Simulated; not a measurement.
# Optical spectrum of PbSe (Clausthalite), level by level

Aim: to see which settings the spectrum of PbSe (Clausthalite) depends on, and what each costs.

Main program and level: unnamed code; DFT, PBE, plane-wave PAW, default files, scalar-relativistic, independent-particle optical response without local fields.

Most raw output is cut from this account.

### Step 1. The structure

The structure is cubic, space group Fm-3m (No. 225). The conventional cell has a = 6.121 Å, b = 6.121 Å, c = 6.121 Å, α = 90.00°, β = 90.00°, γ = 90.00°. Nearest to Pb lie 6 Se at 3.06 Å. Nearest to Se lie 6 Pb at 3.06 Å. Farther neighbours and most contacts between anions are not listed.

### Step 2. Spectrum

With the density converged, the vertical transitions are summed over the zone.

Contents of input.yaml:

```yaml
crystal:
  lattice:
    - [0.0, 3.06065, 3.06065]
    - [3.06065, 0.0, 3.06065]
    - [3.06065, 3.06065, 0.0]
  atoms:
    - { symbol: Pb, position: [0.0, 0.0, 0.0] }
    - { symbol: Se, position: [0.5, 0.5, 0.5] }
kpoints:
  mp_grid: { grid: [6, 6, 6] }
scf:
  occupations: { method: gaussian, width: 0.02 }
hamiltonian:
  xc: pbe
  pseudopotentials: { kind: paw }
output:
  optics:
    e_range: [0, 20]
    de: 0.05
    sigma: 0.1
    nscf_kmesh: { grid: [8, 8, 8] }
    bands: { spectra_wanted_up_to: 20 }
```

The run is started by

```console
$ dft run input.yaml --threads 4 --pin off --max-ram 8192MiB --backend cpu --events-out ev --progress --plain --runs-dir out
```

It took 13 s on 4 threads of Intel Xeon Platinum 8259CL at 2.50GHz (Skylake/Cascade Lake), shared host; peak memory 0.92 GiB.

This step gave:

| Property | Result |
| --- | --- |
| electronic dielectric constant ε∞, mean over x, y and z (by symmetry where fewer were run) | 22.89 |
| absorption onset, first axis (α over 10⁴ cm⁻¹, or the direct gap if that lies higher) | 0.5395 eV |
| main peak of Im epsilon, first axis | 2.546 eV |
| centre of weight of the strongest loss peak in the window | 14.91 eV |
| photocurrent from vertical transitions in a film 500 nm thick on a perfect mirror (two passes), AM1.5G, no front reflection, all carriers collected | 64.38 mA/cm² |
| least direct gap on the mesh | 0.2874 eV |
| bands summed | 45 |
| spectra valid up to | 29.50 eV |
| program's estimate of the k-sum error in Im epsilon | 0.1 % |
| electrons in the f-sum | 19.56 |

The Im ε, any direction has structure finer than the step of the table below, so its rows give means over 1 eV, whole bins alone (the curve runs from 0 to 20 eV). Peaks (eV: height): 2.5: 53.0.

Table of Im ε, any direction by photon energy; means over each step:

photon energy (eV), Im ε, any direction and a bar:
```
        1        4.9 #####
        2       27.5 ############################
        3       29.3 ##############################
        4        8.7 #########
        5        3.6 ###
        6        2.6 ##
        7        3.1 ###
        8        3.8 ####
        9        2.4 ##
       10        2.0 ##
       11        1.5 #
       12        1.2 #
       13        0.8 #
       14        0.5 
       15        0.3 
       16        0.3 
       17        0.3 
       18        0.5 
       19        0.6
```

### Step 3. Functional LDA

Another local or semilocal functional on the same cell shows how much of the result is the choice of functional.

This step: DFT, LDA, plane-wave PAW, default files, scalar-relativistic, independent-particle optical response without local fields.

Changes to input.yaml since step 2:

```diff
@@ -13,3 +13,3 @@
 hamiltonian:
-  xc: pbe
+  xc: lda
   pseudopotentials: { kind: paw }
```

Run time: 25 s. Hardware: 4 threads; peak memory 0.93 GiB; 96 s of CPU time.

Read-outs, printed or worked out from the files:

* electronic dielectric constant ε∞, mean over x, y and z (by symmetry where fewer were run): 26.31
* absorption onset, first axis (α over 10⁴ cm⁻¹, or the direct gap if that lies higher): 0.4279 eV
* main peak of Im epsilon, first axis: 2.424 eV
* centre of weight of the strongest loss peak in the window: 14.83 eV
* photocurrent from vertical transitions in a film 500 nm thick on a perfect mirror (two passes), AM1.5G, no front reflection, all carriers collected: 66.32 mA/cm²
* least direct gap on the mesh: 0.1844 eV
* spectra valid up to: 29.49 eV
* program's estimate of the k-sum error in Im epsilon: 0.28 %

The runs together. Table of Im ε by photon energy; read off at these points:

```csv
photon energy (eV),base run,functional LDA
0.00,0,0
0.50,1.67,2.65
1.00,4.35,6.15
1.50,10.8,14.0
2.00,24.8,33.4
2.40,47.7,56.6
2.50,52.3,54.7
3.00,24.0,20.5
3.50,14.7,13.1
4.00,8.15,7.21
4.50,4.95,4.48
5.00,3.41,3.12
5.50,2.79,2.77
6.00,2.46,2.36
6.50,2.69,2.73
7.00,4.21,3.69
7.50,2.92,3.34
8.00,4.76,4.46
8.50,2.93,2.80
9.00,2.12,2.07
9.50,2.18,2.13
10.00,2.15,2.10
10.50,1.75,1.72
11.00,1.56,1.53
11.50,1.35,1.31
12.00,1.15,1.12
12.50,0.948,0.936
13.00,0.832,0.821
13.50,0.613,0.639
14.00,0.448,0.439
14.50,0.390,0.378
15.00,0.348,0.342
15.50,0.312,0.310
16.00,0.333,0.330
16.50,0.325,0.333
17.00,0.320,0.331
17.50,0.317,0.375
18.00,0.506,0.598
18.50,0.649,0.722
19.00,0.649,0.597
19.50,0.507,0.491
20.00,0.463,0.462
```

ε∞ goes from 22.9 to 26.3, the least direct gap goes from 0.287 to 0.184 eV, the onset goes from 0.539 to 0.428 eV and the main peak goes from 2.55 to 2.42 eV, at 1.9 times the base run's time.

### Step 4. Functional r2SCAN

Against step 2, at the same geometry, the functional and the cutoff change.

One rung up from the GGA: a meta-GGA.

This step: DFT, r2SCAN, plane-wave PAW, default files, scalar-relativistic, independent-particle optical response without local fields.

Changes to input.yaml since step 3:

```diff
@@ -13,3 +13,3 @@
 hamiltonian:
-  xc: lda
+  xc: r2scan
   pseudopotentials: { kind: paw }
```

Total energies of two functionals don't compare. The cutoff isn't typed and follows the default for these files.

Wall time 30 s (4 threads); peak memory 1.1 GiB; 1.9 min of CPU time.

This step gave:

| Property | Result |
| --- | --- |
| electronic dielectric constant ε∞, mean over x, y and z (by symmetry where fewer were run) | 17.63 |
| absorption onset, first axis (α over 10⁴ cm⁻¹, or the direct gap if that lies higher) | 0.8430 eV |
| main peak of Im epsilon, first axis | 2.902 eV |
| centre of weight of the strongest loss peak in the window | 15.53 eV |
| photocurrent from vertical transitions in a film 500 nm thick on a perfect mirror (two passes), AM1.5G, no front reflection, all carriers collected | 55.51 mA/cm² |
| least direct gap on the mesh | 0.5732 eV |
| spectra valid up to | 30.71 eV |
| program's estimate of the k-sum error in Im epsilon | 0.06 % |
| electrons in the f-sum | 20.51 |

The runs together. Im ε against photon energy; read off at these points:

```csv
photon energy (eV),base run,functional r2SCAN
0.00,0,0
0.50,1.67,0.0610
1.00,4.35,1.52
1.50,10.8,4.39
2.00,24.8,11.9
2.50,52.3,28.7
2.90,29.1,44.4
3.00,24.0,42.9
3.50,14.7,17.7
4.00,8.15,12.0
4.50,4.95,6.88
5.00,3.41,4.45
5.50,2.79,3.12
6.00,2.46,2.76
6.50,2.69,2.32
7.00,4.21,2.59
7.50,2.92,3.93
8.00,4.76,2.75
8.50,2.93,4.48
9.00,2.12,2.68
9.50,2.18,2.21
10.00,2.15,2.14
10.50,1.75,2.20
11.00,1.56,1.78
11.50,1.35,1.53
12.00,1.15,1.37
12.50,0.948,1.18
13.00,0.832,1.00
13.50,0.613,0.868
14.00,0.448,0.696
14.50,0.390,0.489
15.00,0.348,0.424
15.50,0.312,0.372
16.00,0.333,0.338
16.50,0.325,0.327
17.00,0.320,0.331
17.50,0.317,0.317
18.00,0.506,0.274
18.50,0.649,0.365
19.00,0.649,0.510
19.50,0.507,0.695
20.00,0.463,0.618
```

ε∞ goes from 22.9 to 17.6, the least direct gap goes from 0.287 to 0.573 eV, the onset goes from 0.539 to 0.843 eV and the main peak goes from 2.55 to 2.90 eV, at 2.3 times the base run's time.

### Step 5. Spin-orbit coupling

Does spin-orbit coupling matter here? It needs spinor wave functions, so it costs several times more.

This step: DFT, PBE, plane-wave PAW, default files, with spin-orbit coupling, independent-particle optical response without local fields.

Changes to input.yaml since step 4:

```diff
@@ -13,4 +13,7 @@
 hamiltonian:
-  xc: r2scan
-  pseudopotentials: { kind: paw }
+  xc: pbe
+  pseudopotentials: { kind: paw_fr }
+magnetization:
+  noncollinear: true
+  spin_orbit: true
 output:
```

It took 44 s on 4 threads; peak memory 1.7 GiB.

Numbers from this step:

```
electronic dielectric constant ε∞, mean over x, y and z (by symmetry where fewer were run)                                                          : 39.71
absorption onset, first axis (α over 10⁴ cm⁻¹, or the direct gap if that lies higher)                                                               : 0.1992 eV
main peak of Im epsilon, first axis                                                                                                                 : 2.292 eV
centre of weight of the strongest loss peak in the window                                                                                           : 14.86 eV
photocurrent from vertical transitions in a film 500 nm thick on a perfect mirror (two passes), AM1.5G, no front reflection, all carriers collected : 68.94 mA/cm²
least direct gap on the mesh                                                                                                                        : 0.1974 eV
bands summed                                                                                                                                        : 89
spectra valid up to                                                                                                                                 : 29.72 eV
program's estimate of the k-sum error in Im epsilon                                                                                                 : 0.57 %
electrons in the f-sum                                                                                                                              : 19.30
```

The Im ε has structure finer than the step of the table below, so its rows give means over 1 eV, whole bins alone (the curve runs from 0 to 20 eV). Peaks (eV: height): base run 2.5: 53.0; spin-orbit coupling 2.3: 44.1.

The runs together. The Im ε by photon energy; means over each step:

```csv
photon energy (eV),base run,spin-orbit coupling
1,4.90,18.0
2,27.5,33.5
3,29.3,18.8
4,8.74,7.91
5,3.56,3.93
6,2.59,2.65
7,3.11,3.02
8,3.79,3.96
9,2.42,2.57
10,2.04,1.90
11,1.53,1.49
12,1.16,1.20
13,0.812,0.844
14,0.463,0.521
15,0.345,0.371
16,0.323,0.358
17,0.310,0.436
18,0.503,0.503
19,0.623,0.556
```

ε∞ goes from 22.9 to 39.7, the least direct gap goes from 0.287 to 0.197 eV, the onset goes from 0.539 to 0.199 eV and the main peak goes from 2.55 to 2.29 eV, at 3.4 times the base run's time.

### Step 6. The ladder

Times are for 4 threads of Intel Xeon Platinum 8259CL at 2.50GHz (Skylake/Cascade Lake), shared host. The runs compared:

```csv
no.,run,"electronic dielectric constant ε∞, mean over x, y and z (by symmetry where fewer were run)",least direct gap on the mesh (eV),"absorption onset, first axis (α over 10⁴ cm⁻¹, or the direct gap if that lies higher) (eV)","main peak of Im epsilon, first axis (eV)",time,memory (GiB)
1,spectrum,22.89,0.2874,0.5395,2.546,13 s,0.92
2,functional LDA,26.31,0.1844,0.4279,2.424,25 s,0.93
3,functional r2SCAN,17.63,0.5732,0.8430,2.902,30 s,1.1
4,spin-orbit coupling,39.71,0.1974,0.1992,2.292,44 s,1.7
```

### Step 7. Summary of results

```
electronic dielectric constant ε∞, mean over x, y and z (by symmetry where fewer were run) (independent particles)                                  : 22.9
absorption onset, first axis (α over 10⁴ cm⁻¹, or the direct gap if that lies higher)                                                               : 0.539 eV
main peak of Im epsilon, first axis                                                                                                                 : 2.55 eV
centre of weight of the strongest loss peak in the window, first axis                                                                               : 14.9 eV
photocurrent from vertical transitions in a film 500 nm thick on a perfect mirror (two passes), AM1.5G, no front reflection, all carriers collected : 64.4 mA/cm²
```

ε∞ moves most in “spin-orbit coupling” (+73 %), “functional r2SCAN” (-23 %) and “functional LDA” (+15 %). The absorption coefficient passes 10⁴ cm⁻¹ at 0.54 eV, in the infrared, so it absorbs across the visible. Across the runs of step 6 the electronic dielectric constant ε∞, mean over x, y and z (by symmetry where fewer were run) runs from 17.6 (functional r2SCAN) to 39.7 (spin-orbit coupling), while the wall time spans a factor of 3.4. Excitons and phonon-assisted transitions are missing, and so are local fields; PBE gaps are as a rule too small, which pulls the onset down and ε∞ up, while the missing spin-orbit coupling works the other way with such heavy atoms. In the base run ε includes the program's bounded estimate of what the bands above those summed add. Spin-orbit coupling is left out of the base run although heavy atoms are present.

[Logs are printed without paths, hosts, clocks, repeated set-up lines and the standing remarks that a program may print on its own settings, such as how far it seeks lower states.]

[Hosts, paths, dates, database ids (printed as entryN), source tags and the programs' standing remarks are cut or masked in the printed files.]
